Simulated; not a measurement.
## The substitutional impurity Pb_Zn in ZnO (P6_3mc) at charge 0

Aim: the structure, spin and electronic states of Pb_Zn in ZnO (P6_3mc) with charge 0. The model is a cell of 72 host atoms with 1 Zn taken out and 1 Pb put in.

Main program and level: unnamed code; plane-wave PAW DFT, r2SCAN; relaxation and single points of a defect supercell.

## 1. Starting point

The cell holds 72 atoms: 35 Zn, 36 O and 1 Pb. Cell: a = 9.705 Å, b = 9.705 Å, c = 10.424 Å, α = 90.0°, β = 90.0°, γ = 120.0°. It derives from ZnO (space group P6_3mc). Nearest the centre at fractional (0.444, 0.556, 0.500): Pb38 at 0.00 Å, O11 at 1.97 Å, O43 at 1.97 Å, O35 at 1.97 Å, O40 at 1.98 Å, Zn9 at 3.21 Å, Zn41 at 3.21 Å, Zn13 at 3.21 Å.

The host's dielectric constants go in as inputs: (5.30, 5.30, 5.34) for the electrons alone, (10.07, 10.07, 10.93) with the ions, from a response run on this crystal (DFPT, PBEsol) at that run's own cell.

The cell's shortest repeat is 9.7 Å.

## 2. Relaxing the atoms, r2SCAN

Random displacements of about 0.05 Å break the site symmetry at the start, so that the relaxation can reach a distorted minimum if there is one. Forces are taken at one point at (¼, ¼, ¼).

File q0.relax/input.yaml:

```yaml
crystal:
  lattice:
    - [9.70468648, 0.0, 0.0]
    - [-4.85234324, 8.40450503, 0.0]
    - [0.0, 0.0, 10.424417]
  atoms:
    - { symbol: Zn, position: [0.22222222, 0.11111111, 0.25020876] }
    - { symbol: Zn, position: [0.11111111, 0.22222222, 0.00020876] }
    - { symbol: O, position: [0.22222222, 0.11111111, 0.43994624] }
    - { symbol: O, position: [0.11111111, 0.22222222, 0.18994624] }
    - { symbol: Zn, position: [0.22222222, 0.11111111, 0.75020876] }
    - { symbol: Zn, position: [0.11111111, 0.22222222, 0.50020876] }
    - { symbol: O, position: [0.22222222, 0.11111111, 0.93994624] }
    - { symbol: O, position: [0.11111111, 0.22222222, 0.68994624] }
    - { symbol: Zn, position: [0.22222222, 0.44444444, 0.25020876] }
    - { symbol: Zn, position: [0.11111111, 0.55555556, 0.00020876] }
    - { symbol: O, position: [0.22222222, 0.44444444, 0.43994624] }
    - { symbol: O, position: [0.11111111, 0.55555556, 0.18994624] }
    - { symbol: Zn, position: [0.22222222, 0.44444444, 0.75020876] }
    - { symbol: Zn, position: [0.11111111, 0.55555556, 0.50020876] }
    - { symbol: O, position: [0.22222222, 0.44444444, 0.93994624] }
    - { symbol: O, position: [0.11111111, 0.55555556, 0.68994624] }
    - { symbol: Zn, position: [0.22222222, 0.77777778, 0.25020876] }
    - { symbol: Zn, position: [0.11111111, 0.88888889, 0.00020876] }
    - { symbol: O, position: [0.22222222, 0.77777778, 0.43994624] }
    - { symbol: O, position: [0.11111111, 0.88888889, 0.18994624] }
    - { symbol: Zn, position: [0.22222222, 0.77777778, 0.75020876] }
    - { symbol: Zn, position: [0.11111111, 0.88888889, 0.50020876] }
    - { symbol: O, position: [0.22222222, 0.77777778, 0.93994624] }
    - { symbol: O, position: [0.11111111, 0.88888889, 0.68994624] }
    - { symbol: Zn, position: [0.55555556, 0.11111111, 0.25020876] }
    - { symbol: Zn, position: [0.44444444, 0.22222222, 0.00020876] }
    - { symbol: O, position: [0.55555556, 0.11111111, 0.43994624] }
    - { symbol: O, position: [0.44444444, 0.22222222, 0.18994624] }
    - { symbol: Zn, position: [0.55555556, 0.11111111, 0.75020876] }
    - { symbol: Zn, position: [0.44444444, 0.22222222, 0.50020876] }
    - { symbol: O, position: [0.55555556, 0.11111111, 0.93994624] }
    - { symbol: O, position: [0.44444444, 0.22222222, 0.68994624] }
    - { symbol: Zn, position: [0.55555556, 0.44444444, 0.25020876] }
    - { symbol: Zn, position: [0.44444444, 0.55555556, 0.00020876] }
    - { symbol: O, position: [0.55555556, 0.44444444, 0.43994624] }
    - { symbol: O, position: [0.44444444, 0.55555556, 0.18994624] }
    - { symbol: Zn, position: [0.55555556, 0.44444444, 0.75020876] }
    - { symbol: Pb, position: [0.44444444, 0.55555556, 0.50020876] }
    - { symbol: O, position: [0.55555556, 0.44444444, 0.93994624] }
    - { symbol: O, position: [0.44444444, 0.55555556, 0.68994624] }
    - { symbol: Zn, position: [0.55555556, 0.77777778, 0.25020876] }
    - { symbol: Zn, position: [0.44444444, 0.88888889, 0.00020876] }
    - { symbol: O, position: [0.55555556, 0.77777778, 0.43994624] }
    - { symbol: O, position: [0.44444444, 0.88888889, 0.18994624] }
    - { symbol: Zn, position: [0.55555556, 0.77777778, 0.75020876] }
    - { symbol: Zn, position: [0.44444444, 0.88888889, 0.50020876] }
    - { symbol: O, position: [0.55555556, 0.77777778, 0.93994624] }
    - { symbol: O, position: [0.44444444, 0.88888889, 0.68994624] }
    - { symbol: Zn, position: [0.88888889, 0.11111111, 0.25020876] }
    - { symbol: Zn, position: [0.77777778, 0.22222222, 0.00020876] }
    - { symbol: O, position: [0.88888889, 0.11111111, 0.43994624] }
    - { symbol: O, position: [0.77777778, 0.22222222, 0.18994624] }
    - { symbol: Zn, position: [0.88888889, 0.11111111, 0.75020876] }
    - { symbol: Zn, position: [0.77777778, 0.22222222, 0.50020876] }
    - { symbol: O, position: [0.88888889, 0.11111111, 0.93994624] }
    - { symbol: O, position: [0.77777778, 0.22222222, 0.68994624] }
    - { symbol: Zn, position: [0.88888889, 0.44444444, 0.25020876] }
    - { symbol: Zn, position: [0.77777778, 0.55555556, 0.00020876] }
    - { symbol: O, position: [0.88888889, 0.44444444, 0.43994624] }
    - { symbol: O, position: [0.77777778, 0.55555556, 0.18994624] }
    - { symbol: Zn, position: [0.88888889, 0.44444444, 0.75020876] }
    - { symbol: Zn, position: [0.77777778, 0.55555556, 0.50020876] }
    - { symbol: O, position: [0.88888889, 0.44444444, 0.93994624] }
    - { symbol: O, position: [0.77777778, 0.55555556, 0.68994624] }
    - { symbol: Zn, position: [0.88888889, 0.77777778, 0.25020876] }
    - { symbol: Zn, position: [0.77777778, 0.88888889, 0.00020876] }
    - { symbol: O, position: [0.88888889, 0.77777778, 0.43994624] }
    - { symbol: O, position: [0.77777778, 0.88888889, 0.18994624] }
    - { symbol: Zn, position: [0.88888889, 0.77777778, 0.75020876] }
    - { symbol: Zn, position: [0.77777778, 0.88888889, 0.50020876] }
    - { symbol: O, position: [0.88888889, 0.77777778, 0.93994624] }
    - { symbol: O, position: [0.77777778, 0.88888889, 0.68994624] }
  host:
    repeats: [3, 3, 2]
    atoms:
      - { symbol: Zn, position: [0.66666667, 0.33333333, 0.50041752] }
      - { symbol: Zn, position: [0.33333333, 0.66666667, 0.00041752] }
      - { symbol: O, position: [0.66666667, 0.33333333, 0.87989248] }
      - { symbol: O, position: [0.33333333, 0.66666667, 0.37989248] }
basis:
  ecutwfc: 500
  xc_grid: 2
hamiltonian:
  xc: r2scan
  pseudopotentials: { kind: paw, paw: { folder: soft_1 } }
kpoints:
  mp_grid: { grid: [1, 1, 1], shift: [0.25, 0.25, 0.25] }
scf:
  occupations: { method: fixed }
  max_iter: 100
output:
  forces: true
  charged_corrections:
    epsilon: [5.3, 5.3, 5.34]
    static_epsilon: [10.07, 10.07, 10.93]
    defect_position: [0.444444, 0.555556, 0.500209]
relax:
  f_tol: 0.02
  max_steps: 80
  random_displacement: { amplitude: 0.05, seed: 85 }
checkpoint:
  write: "../q0.relax.run"
  compress: false
  write_wavefunctions: true
  write_every: 100000
```

Started as:

```console
dft run input.yaml --threads 4 --pin off --max-ram 15073MiB --backend cpu --events-out ev --progress --plain --runs-dir out
```

Numbers of over 12 decimals in the logs are rounded to 6 here.

The program printed:

```text
[... repeated set-up lines and file paths are left out, and long positions are rounded to six places ...]
Engine: dft, aarch64-unknown-linux-gnu
Pseudopotentials: kind: paw
Pseudopotential: Zn, paw, valence charge 12, recommended cutoff 500 eV (meta_gga), soft_1/Zn.paw
Pseudopotential: O, paw, valence charge 6, recommended cutoff 500 eV (meta_gga), soft_1/O.paw
Pseudopotential: Pb, paw, valence charge 14, recommended cutoff 500 eV (meta_gga), soft_1/Pb.paw
Functional definition: r2SCAN
  parameter k0 = 0.174
  parameter k1 = 0.065
  parameter a1 = 4.9479
  exchange = r2scan_x(k0 = k0, k1 = k1, a1 = a1)
  correlation = r2scan_c
Crystal: 72 atoms, lattice volume = 850.248 Å³
Basis set: ecut = 500 eV, 21561 PW (Γ), exchange–correlation on 144×144×160 points (8 copies of the dense FFT grid, shifted against one another)
Bands: 397, of which v1, the nominal top of the filled ones, is band 325 counted from 1 (324 counted from 0)
Symmetry: 1 space group operations
k-points: 1
Non-local potential: Zn, projectors of the file, l = 0: 2, l = 1: 2, l = 2: 3, l = 3: 1
Non-local potential: O, projectors of the file, l = 0: 2, l = 1: 2, l = 2: 1
Non-local potential: Pb, projectors of the file, l = 0: 2, l = 1: 2, l = 2: 2, l = 3: 1
PAW form: soft (Blöchl's): semilocal exchange-correlation on the pseudo side does not see the compensation charge
PAW frozen core: Zn, regenerated for the run's functional (the file was generated under x = pbe(κ = 0.804, μ = 0.219515), c = pbe(β = 0.066725))
PAW frozen core: O, regenerated for the run's functional (the file was generated under x = pbe(κ = 0.804, μ = 0.219515), c = pbe(β = 0.066725))
PAW frozen core: Pb, regenerated for the run's functional (the file was generated under x = pbe(κ = 0.804, μ = 0.219515), c = pbe(β = 0.066725))
PAW one-centre angular grid: Zn, 590 points (default); XC on 160 Gauss nodes
PAW one-centre angular grid: O, 302 points (default); XC on 160 Gauss nodes
PAW one-centre angular grid: Pb, 590 points (default); XC on 160 Gauss nodes
Initial density: superposition of atomic densities (chi_scale 0.1, normalization cell, long waves kept (reshape's long-wave potential 0.32 eV rms))
Initial wavefunctions: pseudopotential atomic-orbital guess
Functional: x = r2scan, c = r2scan; τ floored in thin density (d = 2e-4 eV/Å³)
SCF iter   1: F=—  HF=-148828.508833 eV  |F-HF|=—  |Δ(HF+E_count)|=         —  Δρ=1.24e-1  dr2=7.78e1  dr2_τ=1.69e0  ethr=3.10e-3  ⟨swp⟩=5.0  Hψ=1455  notcnv=0  defer=69
preconditioner: auto → Resta (q_TF=auto, 2.609 Å⁻¹)  ε∞=5.7  [insulator: Δε(μ)=0.801 eV  Ē_g=15.034 eV  n_scr=242 (ndim 8)  ℏωp=32.5 eV  f_vac=0.000  ε∞_Penn≈5.7]
SCF iter   2: F=—  HF=-148809.721552 eV  |F-HF|=—  |Δ(HF+E_count)|=    1.88e1  Δρ=3.09e-2  dr2=7.49e0  dr2_τ=3.53e-1  ethr=3.10e-3  ⟨swp⟩=3.0  Hψ=726  notcnv=0  defer=69
SCF iter   3: F=—  HF=-148808.706866 eV  |F-HF|=—  |Δ(HF+E_count)|=    1.01e0  Δρ=2.15e-2  dr2=3.24e0  dr2_τ=7.65e-2  ethr=1.15e-3  ⟨swp⟩=2.0  Hψ=720  notcnv=0  defer=69
SCF iter   4: F=—  HF=-148808.649730 eV  |F-HF|=—  |Δ(HF+E_count)|=   5.71e-2  Δρ=8.61e-3  dr2=2.98e-1  dr2_τ=1.16e-2  ethr=4.98e-4  ⟨swp⟩=3.0  Hψ=619  notcnv=0  defer=70
SCF iter   5: F=—  HF=-148808.882016 eV  |F-HF|=—  |Δ(HF+E_count)|=   2.32e-1  Δρ=4.07e-3  dr2=1.36e-1  dr2_τ=9.56e-3  ethr=4.59e-5  ⟨swp⟩=3.0  Hψ=763  notcnv=0  defer=70
SCF iter   6: F=—  HF=-148808.849540 eV  |F-HF|=—  |Δ(HF+E_count)|=   3.25e-2  Δρ=1.45e-3  dr2=9.84e-3  dr2_τ=5.98e-4  ethr=2.09e-5  ⟨swp⟩=3.0  Hψ=660  notcnv=0  defer=70
SCF iter   7: F=—  HF=-148808.852364 eV  |F-HF|=—  |Δ(HF+E_count)|=   2.82e-3  Δρ=4.61e-4  dr2=1.29e-3  dr2_τ=1.05e-4  ethr=1.51e-6  ⟨swp⟩=3.0  Hψ=659  notcnv=0  defer=70
SCF iter   8: F=—  HF=-148808.853182 eV  |F-HF|=—  |Δ(HF+E_count)|=   8.18e-4  Δρ=2.81e-4  dr2=5.04e-4  dr2_τ=5.63e-5  ethr=1.99e-7  ⟨swp⟩=2.0  Hψ=658  notcnv=0  defer=70
SCF iter   9: F=—  HF=-148808.853098 eV  |F-HF|=—  |Δ(HF+E_count)|=   8.46e-5  Δρ=7.38e-5  dr2=3.30e-5  dr2_τ=1.86e-6  ethr=7.75e-8  ⟨swp⟩=2.0  Hψ=711  notcnv=0  defer=70
SCF iter  10: F=-148808.853089 eV  HF=-148808.853099 eV  |F-HF|=1.01e-5  |Δ(HF+E_count)|=   1.88e-6  Δρ=4.26e-5  dr2=9.33e-6  dr2_τ=4.46e-7  ethr=1.54e-9  ⟨swp⟩=5.0  Hψ=1657  notcnv=0
SCF 1 converged in 10 iterations: F = -148808.853089 eV  dr2 = 9.33e-6
  greatest PAW one-centre occupation: 0.987 electrons in one spin orbital (limit 2), on the Zn atom at site 57 (counted from 0), in its partial waves of l = 2
relax step   1: F+E_penalty+E_count = -148808.85308938 eV  Δ(F+E_penalty+E_count) = +0.000e0 eV  max|allowed force component| = 4.828e0 eV/Å  Δτ_max = 0.0000 Å  (10 SCF iters, dr2 threshold 1.00e-5 eV, accepted)
[... the SCF cycles and remarks between the steps are left out from here to the last step ...]
relax step   2: F+E_penalty+E_count = -148811.88651929 eV  Δ(F+E_penalty+E_count) = -3.033e0 eV  max|allowed force component| = 2.205e0 eV/Å  Δτ_max = 0.1905 Å  (8 SCF iters, dr2 threshold 1.00e-4 eV, accepted)
relax step   3: F+E_penalty+E_count = -148813.01259406 eV  Δ(F+E_penalty+E_count) = -1.126e0 eV  max|allowed force component| = 5.327e-1 eV/Å  Δτ_max = 0.1970 Å  (7 SCF iters, dr2 threshold 1.00e-4 eV, accepted)
relax step   4: F+E_penalty+E_count = -148813.13294670 eV  Δ(F+E_penalty+E_count) = -1.204e-1 eV  max|allowed force component| = 1.420e-1 eV/Å  Δτ_max = 0.1889 Å  (7 SCF iters, dr2 threshold 1.77e-5 eV, accepted)
relax step   5: F+E_penalty+E_count = -148813.14098224 eV  Δ(F+E_penalty+E_count) = -8.036e-3 eV  max|allowed force component| = 6.076e-2 eV/Å  Δτ_max = 0.1063 Å  (8 SCF iters, dr2 threshold 1.26e-6 eV, accepted)
relax step   6: F+E_penalty+E_count = -148813.14664745 eV  Δ(F+E_penalty+E_count) = -5.665e-3 eV  max|allowed force component| = 3.109e-2 eV/Å  Δτ_max = 0.0606 Å  (9 SCF iters, accepted)
SCF iter   1: F=—  HF=-148813.145245 eV  |F-HF|=—  |Δ(HF+E_count)|=         —  Δρ=4.66e-4  dr2=8.86e-4  dr2_τ=4.71e-3  ethr=1.13e-6  ⟨swp⟩=5.0  Hψ=903  notcnv=0  defer=70
SCF iter   2: F=—  HF=-148813.146282 eV  |F-HF|=—  |Δ(HF+E_count)|=   1.04e-3  Δρ=2.44e-4  dr2=2.00e-4  dr2_τ=7.26e-6  ethr=1.36e-7  ⟨swp⟩=2.0  Hψ=759  notcnv=0  defer=70
SCF iter   3: F=—  HF=-148813.146269 eV  |F-HF|=—  |Δ(HF+E_count)|=   1.24e-5  Δρ=7.57e-5  dr2=3.23e-5  dr2_τ=4.29e-6  ethr=3.08e-8  ⟨swp⟩=2.0  Hψ=622  notcnv=0  defer=66
SCF iter   4: F=—  HF=-148813.146983 eV  |F-HF|=—  |Δ(HF+E_count)|=   7.14e-4  Δρ=1.91e-5  dr2=2.39e-6  dr2_τ=3.40e-7  ethr=4.97e-9  ⟨swp⟩=2.0  Hψ=654  notcnv=0  defer=66
SCF iter   5: F=—  HF=-148813.146984 eV  |F-HF|=—  |Δ(HF+E_count)|=   8.36e-7  Δρ=7.30e-6  dr2=5.18e-7  dr2_τ=1.80e-8  ethr=3.68e-10  ⟨swp⟩=2.0  Hψ=654  notcnv=0  defer=66
SCF iter   6: F=—  HF=-148813.146984 eV  |F-HF|=—  |Δ(HF+E_count)|=   1.56e-7  Δρ=5.51e-6  dr2=1.85e-7  dr2_τ=9.87e-9  ethr=7.97e-11  ⟨swp⟩=2.0  Hψ=654  notcnv=0  defer=66
SCF iter   7: F=-148813.146984 eV  HF=-148813.146984 eV  |F-HF|=4.25e-9  |Δ(HF+E_count)|=   6.88e-8  Δρ=1.27e-6  dr2=1.31e-8  dr2_τ=5.45e-10  ethr=1.54e-11  ⟨swp⟩=4.0  Hψ=1268  notcnv=0
SCF 7 converged in 7 iterations: F = -148813.146984 eV  dr2 = 1.31e-8
relax step   7: F+E_penalty+E_count = -148813.14698405 eV  Δ(F+E_penalty+E_count) = -3.366e-4 eV  max|allowed force component| = 6.703e-3 eV/Å  Δτ_max = 0.0042 Å  (7 SCF iters, accepted)
NSCF: frozen V_eff on 1 k-points
the band table was solved once a step of the walk had ended and its energy, with any forces and stress, was formed, with the checks that follow a solve (1560 applications of the Hamiltonian). They found nothing against the state; [...]
iter 1 solved again at ethr=2.01e-12 eV; its pass at ethr=3.10e-3 eV (dr2=1.30e-8 eV) is discarded
SCF iter   1: F=—  HF=-148813.146984 eV  |F-HF|=—  |Δ(HF+E_count)|=         —  Δρ=1.27e-6  dr2=1.31e-8  dr2_τ=5.44e-10  ethr=2.01e-12  ⟨swp⟩=2.0  Hψ=1427  notcnv=0
SCF iter   2: F=-148813.146984 eV  HF=-148813.146984 eV  |F-HF|=8.73e-10  |Δ(HF+E_count)|=  3.78e-10  Δρ=6.37e-7  dr2=4.62e-9  dr2_τ=1.32e-10  ethr=2.01e-12  ⟨swp⟩=3.0  Hψ=1015  notcnv=0
SCF 8 converged in 2 iterations: F = -148813.146984 eV  dr2 = 4.62e-9
NSCF: frozen V_eff on 1 k-points
the band table was solved once a step of the walk had ended and its energy, with any forces and stress, was formed, with the checks that follow a solve (1134 applications of the Hamiltonian). They found nothing against the state; [...]
SCF converged after 2 iterations
Free energy (F): -148813.146984 eV
Harris-Foulkes:  -148813.146984 eV  (|F-HF|=8.73e-10)
Internal energy: -148813.146984 eV  (E = F + TS)
E sigma→0 (E₀):  -148813.146984 eV
Fermi energy:    7.790561 eV
--- Per-component energies (eV) ---
  E_band       = 924.862993
  E_kinetic    = 11503.113422
  E_local      = -78914.862297  (includes V_loc(G=0)·N_el)
  E_nonlocal   = 31290.197207
  E_hartree    = 29805.662072
  E_xc         = -5176.119406
  E_vxc        = -5595.965637  (∫ρ·V_xc dr)
  E_paw        = -83506.658953  (= ΣΔE_a)
  E_vpaw       = -17300.512608  (= ΣTr[D̂ρ^β])
  E_aug_tail   = 0.011550  (compensation charges beyond the density's cutoff)
  E_vtau       = 331.557896  (kinetic-family band-sum trace: ∫τ·v_τ [+ j·A + Jᵃ·Aᵃ] dr)
  E_ewald      = -53807.914411
  E_core_change = -6.576169  (= ΣΔE_core)
  E_smearing   = -0.000000  (= −TS)
  E_closure    = -0.000000  (closes the sum)
  Σ components = -148813.146984   (vs F -148813.146984, Δ=0.00e0)
--- Forces (eV/Å), atoms counted from 1 ---
  atom   1  Zn     0.00167212     0.00022816    -0.00158244
  atom   2  Zn    -0.00286604     0.00081418     0.00025680
  [... 6 atoms left out ...]
  atom   9  Zn     0.00219114     0.00001386    -0.00297485
  [... 1 atom left out ...]
  atom  11  O      0.00169209     0.00098079    -0.00244136
  [... 1 atom left out ...]
  atom  13  Zn     0.00413216     0.00072714     0.00333849
  [... 19 atoms left out ...]
  atom  33  Zn     0.00072421     0.00000468    -0.00247718
  [... 1 atom left out ...]
  atom  35  O     -0.00083159    -0.00381129     0.00216651
  [... 2 atoms left out ...]
  atom  38  Pb     0.00116749     0.00019145     0.00562252
  [... 1 atom left out ...]
  atom  40  O      0.00313414     0.00135831    -0.00636801
  atom  41  Zn     0.00134670    -0.00046651    -0.00243967
  [... 1 atom left out ...]
  atom  43  O     -0.00446014     0.00089656     0.00190898
  [... 1 atom left out ...]
  atom  45  Zn     0.00258684     0.00001274     0.00279184
  [... 27 atoms left out ...]
  max |Σ_I F_I| component: 2.51e-2 eV/Å
--- Band table (eV) ---
  k-point 0: bands = ["-11.8766", "-11.7633", "-11.7308", "-11.6968", [... 389 left out ...] "17.9217", "17.9824", "18.0610", "18.0868"]
--- Relaxed structure (7 steps of the walk, 7 accepted, 0 SCFs on fresh bases) ---
  F+E_penalty+E_count = -148813.14698405 eV   max|allowed force component| = 6.703e-3 eV/Å
  atoms:
    - { symbol: Zn, position: [0.222531, 0.110709, 0.251291] }
    - { symbol: Zn, position: [0.108728, 0.217680, 0.000960] }
    [... 6 atoms left out ...]
    - { symbol: Zn, position: [0.219918, 0.443343, 0.237889] }
    [... 1 atom left out ...]
    - { symbol: O, position: [0.195939, 0.431977, 0.425548] }
    [... 1 atom left out ...]
    - { symbol: Zn, position: [0.214113, 0.440571, 0.762387] }
    [... 19 atoms left out ...]
    - { symbol: Zn, position: [0.557799, 0.443219, 0.237756] }
    [... 1 atom left out ...]
    - { symbol: O, position: [0.569237, 0.432011, 0.425488] }
    [... 2 atoms left out ...]
    - { symbol: Pb, position: [0.444651, 0.555991, 0.512521] }
    [... 1 atom left out ...]
    - { symbol: O, position: [0.444659, 0.555883, 0.745183] }
    - { symbol: Zn, position: [0.557530, 0.780971, 0.237872] }
    [... 1 atom left out ...]
    - { symbol: O, position: [0.568761, 0.804686, 0.425528] }
    [... 1 atom left out ...]
    - { symbol: Zn, position: [0.560037, 0.786463, 0.762327] }
    [... 27 atoms left out ...]
```

Run time: 5.3 min. Hardware: 4 threads of Arm Neoverse V1, shared host; peak memory 2.9 GiB.

The steps of the relaxation:

| step | energy less that of the first step (eV) | largest force component (eV/Å) |
| --- | --- | --- |
| 1 | 0.0000 | 4.8281 |
| 2 | -3.0334 | 2.2047 |
| 3 | -4.1595 | 0.5327 |
| 4 | -4.2799 | 0.1420 |
| 5 | -4.2879 | 0.0608 |
| 6 | -4.2936 | 0.0311 |
| 7 | -4.2939 | 0.0067 |

The atoms that moved most (Å, from the sites as typed, ahead of the random displacement, the mean shift of all atoms taken out):

| atom | dx | dy | dz | length |
| --- | --- | --- | --- | --- |
| O40 | -0.001 | -0.001 | 0.573 | 0.573 |
| O11 | -0.196 | -0.109 | -0.153 | 0.271 |
| O43 | -0.004 | 0.222 | -0.153 | 0.270 |
| O35 | 0.191 | -0.109 | -0.153 | 0.268 |
| Zn13 | -0.062 | -0.037 | 0.124 | 0.144 |
| Zn45 | 0.000 | 0.069 | 0.124 | 0.142 |
| Zn37 | 0.062 | -0.036 | 0.120 | 0.140 |
| Zn33 | 0.026 | -0.014 | -0.132 | 0.136 |

The largest force component ends at 0.0067 eV/Å, within the tolerance of 0.02 eV/Å. The energy fell by 4.29 eV, counted from the randomly displaced start.

Neighbours of Pb38 at the end:

| atom | distance (Å) |
| --- | --- |
| O35 | 2.278 |
| O43 | 2.278 |
| O11 | 2.278 |
| O40 | 2.425 |
| Zn37 | 3.245 |
| Zn45 | 3.245 |
| Zn13 | 3.246 |
| Zn6 | 3.267 |
| Zn70 | 3.269 |
| Zn30 | 3.271 |
| Zn14 | 3.274 |
| Zn62 | 3.274 |
| Zn46 | 3.275 |

[end of part 1 of 2]

[Logs are printed without paths, hosts, clocks, repeated set-up lines and the standing remarks that a program may print on its own settings, such as how far it seeks lower states.]

[Hosts, paths, dates, database ids (printed as entryN), source tags and the programs' standing remarks are cut or masked in the printed files.]

[A defect's name tells the site on which it was built; relaxed atoms can leave that site.]

[For some hosts the program warned that the k-mesh of the response run may be too coarse for force constants and the static dielectric constant; such warnings are not shown here.]
